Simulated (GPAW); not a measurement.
## Quasiparticle gap of Li2HN (Imm2) in GPAW

How does a plane-wave GW calculation on Li2HN (Imm2) run from the first input to the gap?

Program: GPAW 26.7.0. Level of theory: LDA and many-body steps on it, plane waves. Results are calculated unless marked as measured.

## Step 1: The structure

The structure is orthorhombic, space group Imm2 (No. 44). The conventional cell has a = 3.546 Å, b = 5.415 Å, c = 3.455 Å, α = 90.00°, β = 90.00°, γ = 90.00°. Nearest to Li lie 1 H at 1.82 Å and 3 N at 2.11 to 2.14 Å. Nearest to H lie 1 N at 1.03 Å and 2 Li at 1.82 Å. N has 1 H at 1.03 Å and 6 Li at 2.11 to 2.14 Å nearest. Farther neighbours and most contacts between anions are not listed.

As a file:

```
Li H N
1.0
    -1.77320    2.70738    1.72757
     1.77319   -2.70737    1.72757
     1.77320    2.70738   -1.72757
Li H N
2 1 1
Direct
  0.80591 0.52204 0.28387
  0.23816 0.52204 0.71613
  0.23749 0.23749 0.00000
  0.93844 0.93844 0.00000
```

The cell and positions are those that the Materials Project relaxed with its own functionals (PBE, PBE+U or r2SCAN), kept fixed.

## Step 2: Ground state

This step: GPAW 26.7.0; DFT, LDA, plane waves, PAW.

The ground-state density comes first.

Contents of run.py:

```python
import json
import numpy as np
from gpaw.mpi import world
from ase import Atoms
from gpaw import GPAW, PW, FermiDirac

atoms = Atoms(['Li', 'Li', 'H', 'N'],
    cell=[[-1.7731950000, 2.7073750000, 1.7275710000],
      [1.7731950000, -2.7073750000, 1.7275710000],
      [1.7731950000, 2.7073750000, -1.7275710000]],
    scaled_positions=[[0.8059130000, 0.5220380000, 0.2838750000],
      [0.2381630000, 0.5220380000, 0.7161250000],
      [0.2374890000, 0.2374890000, 0.0000000000],
      [0.9384350000, 0.9384350000, 0.0000000000]],
    pbc=(True, True, True))
calc = GPAW(mode=PW(600),
    xc='LDA',
    kpts={'size': (10, 10, 10), 'gamma': True},
    occupations=FermiDirac(0.001),
    nbands=-8,
    convergence={'density': 1e-6, 'bands': -3},
    maxiter=100,
    txt='gs.txt')
atoms.calc = calc
res = {'energy': atoms.get_potential_energy()}
kpts = calc.get_ibz_k_points()
res['kpts'] = kpts
res['eigenvalues'] = [calc.get_eigenvalues(kpt=k) for k in range(len(kpts))]
res['n_electrons'] = calc.get_number_of_electrons()
calc.write('gs.gpw')

if world.rank == 0:
    with open('result.json', 'w') as f:
        json.dump(res, f, default=lambda x: x.tolist())
```

The run is started by

```
$ mpirun -n 4 gpaw python run.py
```

Log:

```text
__  _  _
 | _ |_)|_||  |
 |__||  | ||/\| - 26.7.0

Input parameters:
  mode=PW(ecut=600.0),
  convergence={'density': 1e-06, 'bands': -3},
  kpts=MonkhorstPack(size=(10, 10, 10), gamma=True),
  maxiter=100,
  nbands=-8,
  occupations=Occupations(name='fermi-dirac', width=0.001, fixmagmom=False),
  xc=XC(name='LDA')
  [... matrices ...]
Diagonalizing LCAO Hamiltonian
Converting LCAO to pw mode

       N
        Li

       H
            Li

Atoms  # Å, Bohr magnetons
|   | symbol |         x |        y |        z |    initial magnetic moments |
| 0 |     Li | -0.000000 | 1.537112 | 1.803715 | ( 0.0000,  0.0000,  0.0000) |
| 1 |     Li |  1.773195 | 1.170263 | 0.076144 | ( 0.0000,  0.0000,  0.0000) |
| 2 |      H | -0.000000 | 0.000000 | 0.820558 | ( 0.0000,  0.0000,  0.0000) |
| 3 |      N |  0.000000 | 0.000000 | 3.242426 | ( 0.0000,  0.0000,  0.0000) |

Unit cell  # Å
| periodic |         x |         y |         z |  lengths |     angles |
|      yes | -1.773195 |  2.707375 |  1.727571 | 3.668597 | 122.191906 |
|      yes |  1.773195 | -2.707375 |  1.727571 | 3.668597 |  84.879636 |
|      yes |  1.773195 |  2.707375 | -1.727571 | 3.668597 | 123.813512 |

Number of symmetries: 4
Symmetry operations  # r_c * U_cc + t_c -> r_c
|   | kind |            matrix            |
| 0 |  σ   |  1, 1, 1,  0, 0,-1,  0,-1, 0 |
| 1 |  E   |  1, 0, 0,  0, 1, 0,  0, 0, 1 |
| 2 |  C2  |  0, 1, 0,  1, 0, 0, -1,-1,-1 |
| 3 |  σ   |  0, 0,-1,  1, 1, 1, -1, 0, 0 |

BZ-sampling:
  Number of BZ points: 1000
  Number of IBZ points: 171

  Monkhorst-Pack size: [10, 10, 10]
  Monkhorst-Pack shift: [0.05, 0.05, 0.05]

K-points  # in reciprocal-cell coordinates
|     |                                coordinates |     weight |
|   0 | (  0.00000000,   0.00000000,   0.00000000) | 0.00100000 |
|   1 | (  0.10000000,  -0.10000000,  -0.10000000) | 0.00200000 |
|   2 | (  0.10000000,  -0.10000000,   0.00000000) | 0.00400000 |
|   3 | (  0.10000000,  -0.10000000,   0.10000000) | 0.00200000 |
|   4 | (  0.10000000,   0.00000000,  -0.10000000) | 0.00400000 |
|   5 | (  0.10000000,   0.00000000,   0.00000000) | 0.00400000 |
|   6 | (  0.10000000,   0.10000000,  -0.10000000) | 0.00200000 |
|   7 | (  0.20000000,  -0.20000000,  -0.20000000) | 0.00200000 |
|   8 | (  0.20000000,  -0.20000000,  -0.10000000) | 0.00400000 |
|   9 | (  0.20000000,  -0.20000000,   0.00000000) | 0.00400000 |
| ... |                                            |            |
| 170 | (  0.50000000,   0.50000000,   0.50000000) | 0.00100000 |

Plane wave coefficients: 1120
Cutoff: 600.0 eV

Spin-components: 1 (collinear spins)
Bands:           12
Projectors:      14
Spin-degeneracy: 2
Datatype:        complex128

  Storage: CPU
  Wave functions: 36_213_696 bytes (9_053_424 per core)
  Projectors: 72_427_392 bytes (18_106_848 per core)
  [... matrices ...]
Parallelization:
  kpt:    4
  domain: 1
  band:   1

Density:
  Valence electrons: 8.0
  Components: 1
  Grid points: [21 21 21]
  Charge: 0.0  # |e|

Potential:
  Grid points: [21 21 21]

species:
  Li:
    name:    Lithium
    Z:       3.0
    valence: 1
    core:    2
    charge:  0.0  # [|e|]
    compensation charges:
      type: gauss
      rc: 0.33  # [Å]
      lmax: 2
    cutoffs:
      filter: 1.91  # [Å]
      core: 2.55  # [Å]
    projectors
    | kind |    occ | energy [eV] | rcut [Å] |
    |   2s |  1.000 |      -2.874 |    1.058 |
    |   2p |  0.000 |      -1.126 |    1.058 |
    |    s |        |      24.338 |    1.058 |

    Using partial waves for Li as LCAO basis

  H:
    name:    Hydrogen
    Z:       1.0
    valence: 1
    core:    0
    charge:  0.0  # [|e|]
    compensation charges:
      type: gauss
      rc: 0.15  # [Å]
      lmax: 2
    cutoffs:
      filter: 0.85  # [Å]
      core: 0.53  # [Å]
    projectors
    | kind |    occ | energy [eV] | rcut [Å] |
    |   1s |  1.000 |      -6.353 |    0.476 |
    |    s |        |      20.858 |    0.476 |
    |    p |        |       0.000 |    0.476 |

    Using partial waves for H as LCAO basis

  N:
    name:    Nitrogen
    Z:       7.0
    valence: 5
    core:    2
    charge:  0.0  # [|e|]
    compensation charges:
      type: gauss
      rc: 0.18  # [Å]
      lmax: 2
    cutoffs:
      filter: 1.11  # [Å]
      core: 0.96  # [Å]
    projectors
    | kind |    occ | energy [eV] | rcut [Å] |
    |   2s |  2.000 |     -18.420 |    0.603 |
    |   2p |  3.000 |      -7.237 |    0.529 |
    |    s |        |       8.791 |    0.603 |
    |    p |        |      19.974 |    0.529 |
    |    d |        |       0.000 |    0.577 |

    Using partial waves for N as LCAO basis

Reference energy: -1882.220993  # eV

eigensolver:
  PPCG
  Converge bands: -3
  niter=2

density mixing:
  MSR1-Mixer
  Pratt-step length: 0.05
  Maximum mixing coefficient: 0.75
  Old densities: 10
  SVD Regularization: 0.005
  Good broyden scale: 1.0
  Trust region scale: 1.0
  Backstep threshold: 4.0
  History deletion threshold: 6.0
  Fourier metric: weight=20.0, sigma=0.015

occupation numbers:
  Fermi-Dirac:
    width: 0.0010  # eV

poisson solver:
  ecut: 4800.0  # eV

xc functional:
  name: None

Initialization done in: 1.312 s

convergence criteria:
- Maximum integral of absolute [dens]ity change: 1e-06 electrons / valence electron
- Maximum [total energy] change in last 3 cyles: 0.0005 eV / valence electron
- Maximum integral of absolute [eigenst]ate change: 4e-08 eV^2 / valence electron
maximum number of iterations: 100

SCF iterations
|iter     |     time |      energy | eigst |  dens |
|iter:   1|  |  -19.868652 | +1.19 |       |
|iter:   2|  |  -19.518061 | -0.98 | -0.62 |
|iter:   3|  |  -18.584290 | -0.84 | -0.67 |
|iter:   4|  |  -18.560670 | -2.64 | -1.21 |
|iter:   5|  |  -18.554425 | -3.11 | -1.52 |
|iter:   6|  |  -18.554425 | -4.84 | -2.61 |
|iter:   7|  |  -18.554434c| -5.84 | -3.03 |
|iter:   8|  |  -18.554435c| -7.16 | -3.77 |
|iter:   9|  |  -18.554435c| -8.17c| -4.78 |
|iter:  10|  |  -18.554435c| -9.10c| -5.37 |
|iter:  11|  |  -18.554435c|-10.02c| -6.17c|

Converged in 11 steps
SCF loop duration: 8.570 s (0.779 s/step)
Energy contributions relative to reference atoms: (reference = -1882.220993)
  [... matrices ...]
Energy contributions:
  Kinetic:          16.420749
  Coulomb:         -14.861616
  Zero:             -0.024763
  External:          0.000000
  Xc:              -20.088804
  Entropy:          -0.000000
  Spinorbit:         0.000000
  ----------------------------
  Free energy:     -18.554435
  Extrapolated:    -18.554435

dipole moment: (-5.070977, -8.349662, 10.889663)  # |e|*Ang

Fermi level: 1.935
Eigenvalues  # (at kpt = [0.000, 0.000, 0.000])
| band index |      eig [eV] | occ [0-2] |
|          0 |       -12.450 |     2.000 |
|          1 |        -1.376 |     2.000 |
|          2 |         1.488 |     2.000 |
|          3 |         1.522 |     2.000 |
|          4 |         4.339 |     0.000 |
|          5 |         8.494 |     0.000 |
|          6 |         9.692 |     0.000 |
|          7 |        10.027 |     0.000 |
|          8 |        14.491 |     0.000 |
|          9 |        14.686 |     0.000 |
|         10 |        16.023 |     0.000 |
|         11 |        16.977 |     0.000 |

Gap: 2.641 eV
Transition (v -> c):
  (s=0, k=0, n=3, [0.00, 0.00, 0.00]) -> (s=0, k=170, n=4, [0.50, 0.50, 0.50])
Direct/indirect transitions are different
Direct gap: 2.817 eV
Transition at: (s=0, k=0, n=3, [0.00, 0.00, 0.00])
# Writing to gs.gpw (mode='')
  [... matrices ...]
```

The job ended after 11 s (4 MPI ranks of Arm Neoverse V2, shared host; peak memory 0.67 GiB; 45 s of CPU time).

Numbers from this step:

```yaml
total_energy: -18.55 eV
gap: 2.641 eV
k_of_the_valence_top: 0, 0, 0
k_of_the_conduction_bottom: 0.5, 0.5, 0.5
least_direct_gap: 2.817 eV
```

The gap is indirect, with the least direct gap 0.18 eV higher.

## Step 3: Bands along the symmetry lines

The cheap functional maps the bands first; the places of the edges decide which points the dearer methods must see.

Contents of run.py:

```python
import json
import numpy as np
from gpaw.mpi import world
from gpaw import GPAW

path = [[0.000000, 0.000000, 0.000000],
    [0.062500, -0.062500, 0.062500],
    [0.125000, -0.125000, 0.125000],
    [0.187500, -0.187500, 0.187500],
    [0.250000, -0.250000, 0.250000],
    [0.312500, -0.312500, 0.312500],
    [0.375000, -0.375000, 0.375000],
    [0.437500, -0.437500, 0.437500],
    [0.500000, -0.500000, 0.500000],
    [0.482155, -0.482155, 0.517845],
    [0.464310, -0.464310, 0.535690],
    [0.446465, -0.446465, 0.553535],
    [0.428620, -0.428620, 0.571380],
    [0.410775, -0.410775, 0.589225],
    [0.392930, -0.392930, 0.607070],
    [0.375085, -0.375085, 0.624915],
    [0.357240, -0.357240, 0.642760],
    [-0.357240, 0.357240, 0.357240],
    [-0.312585, 0.312585, 0.312585],
    [-0.267930, 0.267930, 0.267930],
    [-0.223275, 0.223275, 0.223275],
    [-0.178620, 0.178620, 0.178620],
    [-0.133965, 0.133965, 0.133965],
    [-0.089310, 0.089310, 0.089310],
    [-0.044655, 0.044655, 0.044655],
    [0.000000, 0.000000, 0.000000],
    [0.043974, 0.043974, -0.043974],
    [0.087948, 0.087948, -0.087948],
    [0.131922, 0.131922, -0.131922],
    [0.175896, 0.175896, -0.175896],
    [0.219870, 0.219870, -0.219870],
    [0.263844, 0.263844, -0.263844],
    [0.307818, 0.307818, -0.307818],
    [0.351792, 0.351792, -0.351792],
    [0.648208, -0.351792, 0.351792],
    [0.629682, -0.370318, 0.370318],
    [0.611156, -0.388844, 0.388844],
    [0.592630, -0.407370, 0.407370],
    [0.574104, -0.425896, 0.425896],
    [0.555578, -0.444422, 0.444422],
    [0.537052, -0.462948, 0.462948],
    [0.518526, -0.481474, 0.481474],
    [0.500000, -0.500000, 0.500000],
    [0.000000, 0.000000, 0.000000],
    [0.000000, 0.062500, 0.000000],
    [0.000000, 0.125000, 0.000000],
    [0.000000, 0.187500, 0.000000],
    [0.000000, 0.250000, 0.000000],
    [0.000000, 0.312500, 0.000000],
    [0.000000, 0.375000, 0.000000],
    [0.000000, 0.437500, 0.000000],
    [0.000000, 0.500000, 0.000000],
    [0.031250, 0.468750, 0.031250],
    [0.062500, 0.437500, 0.062500],
    [0.093750, 0.406250, 0.093750],
    [0.125000, 0.375000, 0.125000],
    [0.156250, 0.343750, 0.156250],
    [0.187500, 0.312500, 0.187500],
    [0.218750, 0.281250, 0.218750],
    [0.250000, 0.250000, 0.250000],
    [0.281250, 0.218750, 0.218750],
    [0.312500, 0.187500, 0.187500],
    [0.343750, 0.156250, 0.156250],
    [0.375000, 0.125000, 0.125000],
    [0.406250, 0.093750, 0.093750],
    [0.437500, 0.062500, 0.062500],
    [0.468750, 0.031250, 0.031250],
    [0.500000, 0.000000, 0.000000],
    [0.437500, 0.000000, 0.000000],
    [0.375000, 0.000000, 0.000000],
    [0.312500, 0.000000, 0.000000],
    [0.250000, 0.000000, 0.000000],
    [0.187500, 0.000000, 0.000000],
    [0.125000, 0.000000, 0.000000],
    [0.062500, 0.000000, 0.000000],
    [0.000000, 0.000000, 0.000000],
    [0.000000, 0.000000, 0.062500],
    [0.000000, 0.000000, 0.125000],
    [0.000000, 0.000000, 0.187500],
    [0.000000, 0.000000, 0.250000],
    [0.000000, 0.000000, 0.312500],
    [0.000000, 0.000000, 0.375000],
    [0.000000, 0.000000, 0.437500],
    [0.000000, 0.000000, 0.500000],
    [0.031250, 0.031250, 0.468750],
    [0.062500, 0.062500, 0.437500],
    [0.093750, 0.093750, 0.406250],
    [0.125000, 0.125000, 0.375000],
    [0.156250, 0.156250, 0.343750],
    [0.187500, 0.187500, 0.312500],
    [0.218750, 0.218750, 0.281250],
    [0.250000, 0.250000, 0.250000]]
calc = GPAW('gs.gpw').fixed_density(kpts=path,
    symmetry='off',
    nbands=14,
    convergence={'bands': 10},
    txt='bands.txt')
res = {}
kpts = calc.get_ibz_k_points()
res['kpts'] = kpts
res['eigenvalues'] = [calc.get_eigenvalues(kpt=k) for k in range(len(kpts))]
res['n_electrons'] = calc.get_number_of_electrons()

if world.rank == 0:
    with open('result.json', 'w') as f:
        json.dump(res, f, default=lambda x: x.tolist())
```

The run is started by

```
$ mpirun -n 4 gpaw python run.py
```

Log:

```text
Diagonalizing LCAO Hamiltonian
Converting LCAO to pw mode
convergence criteria:
- Maximum integral of absolute [eigenst]ate change: 4e-08 eV^2 / valence electron
maximum number of iterations: 100

SCF iterations
|iter     |     time |      energy | eigst |  dens |
|iter:   1|  |             | +1.52 |       |
|iter:   2|  |             | -0.51 |       |
|iter:   3|  |             | -2.33 |       |
|iter:   4|  |             | -4.11 |       |
|iter:   5|  |             | -5.48 |       |
|iter:   6|  |             | -7.06 |       |
|iter:   7|  |             | -8.05c|       |
SCF steps: 7
  __  _  _
 | _ |_)|_||  |
 |__||  | ||/\| - 26.7.0

Input parameters:
  mode=PW(ecut=600.0),
  convergence={'bands': 10},
  gpts=array([21, 21, 21]),
  kpts=KPoints(kpts=array([[ 0.      ,  0.      ,  0.      ],
         [ 0.0625  , -0.0625  ,  0.0625  ],
         [ 0.125   , -0.125   ,  0.125   ],
         [ 0.1875  , -0.1875  ,  0.1875  ],
[...]
[ 0.482155, -0.482155,  0.517845],
[...]
[ 0.446465, -0.446465,  0.553535],
[...]
[ 0.410775, -0.410775,  0.589225],
[...]
[-0.35724 ,  0.35724 ,  0.35724 ],
         [-0.312585,  0.312585,  0.312585],
         [-0.26793 ,  0.26793 ,  0.26793 ],
         [-0.223275,  0.223275,  0.223275],
         [-0.17862 ,  0.17862 ,  0.17862 ],
         [-0.133965,  0.133965,  0.133965],
         [-0.08931 ,  0.08931 ,  0.08931 ],
         [-0.044655,  0.044655,  0.044655],
[...]
[ 0.537052, -0.462948,  0.462948],
         [ 0.518526, -0.481474,  0.481474],
[...]
[ 0.1875  ,  0.1875  ,  0.3125  ],
         [ 0.21875 ,  0.21875 ,  0.28125 ],
         [ 0.25    ,  0.25    ,  0.25    ]])),
  maxiter=100,
  nbands=14,
  occupations=Occupations(name='fermi-dirac', width=0.001, fixmagmom=False),
  parallel={},
  symmetry=Symmetry(point_group=False, time_reversal=False),
  xc=XC(name='LDA')
```

It took 5.6 s on 4 MPI ranks; peak memory 0.67 GiB.

This step gave:

- gap: 2.640 eV
- k of the valence top: 0.044, 0.044, -0.044
- k of the conduction bottom: 0.5, -0.5, 0.5
- least direct gap: 2.817 eV

The gap is 2.640 eV, −0.002 eV from the run before at this level.

Electronic bands along the path, in eV, zero at the top of the highest filled band; v1 is the highest filled band, c1 the lowest empty one:

```csv
point,v4,v3,v2,v1,c1,c2,c3,c4
Γ,-13.97,-2.90,-0.04,0.00,2.82,6.97,8.17,8.50
halfway,-13.82,-3.29,-1.32,-0.74,3.46,7.66,8.69,9.49
X,-13.67,-3.64,-2.07,-1.33,2.64,8.39,10.16,10.88
halfway,-13.66,-3.57,-2.02,-1.65,3.08,8.50,10.09,10.36
F0,-13.66,-3.38,-2.17,-1.87,3.95,7.82,9.84,10.32
jump to Σ0,-13.66,-3.38,-2.17,-1.87,3.95,7.82,9.84,10.32
halfway,-13.81,-2.94,-1.79,-0.93,4.29,6.68,8.42,10.60
Γ,-13.97,-2.90,-0.04,0.00,2.82,6.97,8.17,8.50
halfway,-13.61,-4.98,-0.66,-0.10,4.55,7.71,8.51,9.70
Λ0,-13.48,-5.08,-1.73,-0.89,4.71,8.33,9.18,10.34
jump to G0,-13.48,-5.08,-1.73,-0.89,4.71,8.33,9.18,10.34
halfway,-13.61,-4.17,-1.98,-1.21,3.39,8.52,9.88,10.50
X,-13.67,-3.64,-2.07,-1.33,2.64,8.39,10.16,10.88
jump to Γ,-13.97,-2.90,-0.04,0.00,2.82,6.97,8.17,8.50
halfway,-13.69,-4.17,-0.95,-0.74,4.03,7.94,8.05,9.81
R,-13.38,-5.06,-1.46,-1.37,2.86,8.46,9.66,11.18
halfway,-13.38,-5.06,-1.71,-1.31,3.61,7.80,9.81,10.48
W,-13.37,-5.06,-1.89,-1.30,4.77,6.57,10.05,10.14
halfway,-13.40,-5.37,-1.38,-0.88,5.44,6.26,9.63,10.15
S,-13.44,-5.62,-0.95,-0.33,6.04,6.48,8.51,8.94
halfway,-13.73,-4.40,-0.57,-0.18,4.38,7.35,8.35,8.96
Γ,-13.97,-2.90,-0.04,0.00,2.82,6.97,8.17,8.50
halfway,-13.85,-2.99,-1.63,-0.41,3.90,7.29,8.28,8.99
T,-13.72,-3.04,-2.81,-0.72,4.86,7.47,7.59,8.80
halfway,-13.55,-4.16,-2.48,-0.88,5.66,6.19,8.36,10.15
W,-13.37,-5.06,-1.89,-1.30,4.77,6.57,10.05,10.14
```

The electronic bands as a text plot (rows in eV, shown from -8.0 to 8.6 only; labels by their first letter):

```
    8.3 |+++ +++++   +++++++++++++++ +++++      ++ ++++++++   +
    7.6 |  ++             +++       ++    +        ++    +++++
    6.9 |++       +  +++++         +       +     ++  ++++   ++
    6.2 |          ++                       +++++             +++
    5.5 |                    ++               +  ++          ++
    4.8 |          ++       +  +            ++            +++  ++
    4.1 |         +  +     +        ++     +       ++    +
    3.4 | +++    +    +   +     +     ++  +             +
    2.7 |+   ++++      +++       +++    ++           +++
    2.1 |
    1.4 |
    0.7 |
    0.0 |**           *******      *             ********
   -0.7 | ***        **    *****    ***       *******    ******
   -1.4 |   ***** ***        ******   *********         **     **
   -2.1 |    *********          ***        **                  **
   -2.8 |**        *******         *                 **********
   -3.5 |  ********       *      ** *                        *
   -4.2 |                  *    *    *             **         *
   -4.9 |                      *      ********                 **
   -5.6 |                   ***               *****
   -6.3 |
   -7.0 |
   -7.7 |
         Γ     XF|Σ     Γ     Λ|GX|Γ     R  W   S     Γ     T   W
```

## Step 4: Empty states on the mesh, 4×4×4 mesh, 49 bands

The sums over transitions need many empty states on a uniform mesh; this step solves for them.

Contents of run.py:

```python
import json
import numpy as np
from gpaw.mpi import world
from gpaw import GPAW

calc = GPAW('gs.gpw').fixed_density(kpts={'size': (4, 4, 4), 'gamma': True},
    nbands=57,
    convergence={'bands': 49},
    txt='nscf.txt')
calc.write('full.gpw', mode='all')
res = {}
kpts = calc.get_ibz_k_points()
res['kpts'] = kpts
res['eigenvalues'] = [calc.get_eigenvalues(kpt=k) for k in range(len(kpts))]
res['n_electrons'] = calc.get_number_of_electrons()

if world.rank == 0:
    with open('result.json', 'w') as f:
        json.dump(res, f, default=lambda x: x.tolist())
```

The run is started by

```
$ mpirun -n 4 gpaw python run.py
```

Log:

```text
Diagonalizing LCAO Hamiltonian
Converting LCAO to pw mode
convergence criteria:
- Maximum integral of absolute [eigenst]ate change: 4e-08 eV^2 / valence electron
maximum number of iterations: 100

SCF iterations
|iter     |     time |      energy | eigst |  dens |
|iter:   1|  |             | +4.33 |       |
|iter:   2|  |             | +3.12 |       |
|iter:   3|  |             | +1.92 |       |
[...]
|iter:  10|  |             | -6.27 |       |
|iter:  11|  |             | -6.87 |       |
|iter:  12|  |             | -7.44c|       |
SCF steps: 12
  __  _  _
 | _ |_)|_||  |
 |__||  | ||/\| - 26.7.0

Input parameters:
  mode=PW(ecut=600.0),
  convergence={'bands': 49},
  gpts=array([21, 21, 21]),
  kpts=MonkhorstPack(size=(4, 4, 4), gamma=True),
  maxiter=100,
  nbands=57,
  occupations=Occupations(name='fermi-dirac', width=0.001, fixmagmom=False),
  parallel={},
  xc=XC(name='LDA')
# Writing to full.gpw (mode='all')
  [... matrices ...]

timing:  # [seconds]
  Total: 0.025  # ━━━━━━━━━━━━━━━━━━━━━━━━━━━━━━━━━━━━━━━━━━━━━━━━━━━━━━━━━━━
```

Wall time 8 s (4 MPI ranks); peak memory 0.66 GiB; 32 s of CPU time.

This step gave:

```
gap                                                           : 2.641 eV
k of the valence top                                          : 0, 0, 0
k of the conduction bottom                                    : 0.5, 0.5, 0.5
least direct gap                                              : 2.817 eV
k points computed                                             : 18
lowest point of the top converged band, above the valence top : 59.7111 eV
```

On this mesh the gap is 2.641 eV.

[end of part 1 of 2]

[Paths, hosts, dates, memory and timing lines, banners, echoed tables and standing remarks are left out of the program output.]

[Logs are printed without paths, hosts, clocks, repeated set-up lines and the standing remarks that a program may print on its own settings, such as how far it seeks lower states.]

[Runs of the session that timed out or met a known fault of the program may be left out.]

[Hosts, paths, dates, database ids (printed as entryN), source tags and the programs' standing remarks are cut or masked in the printed files.]
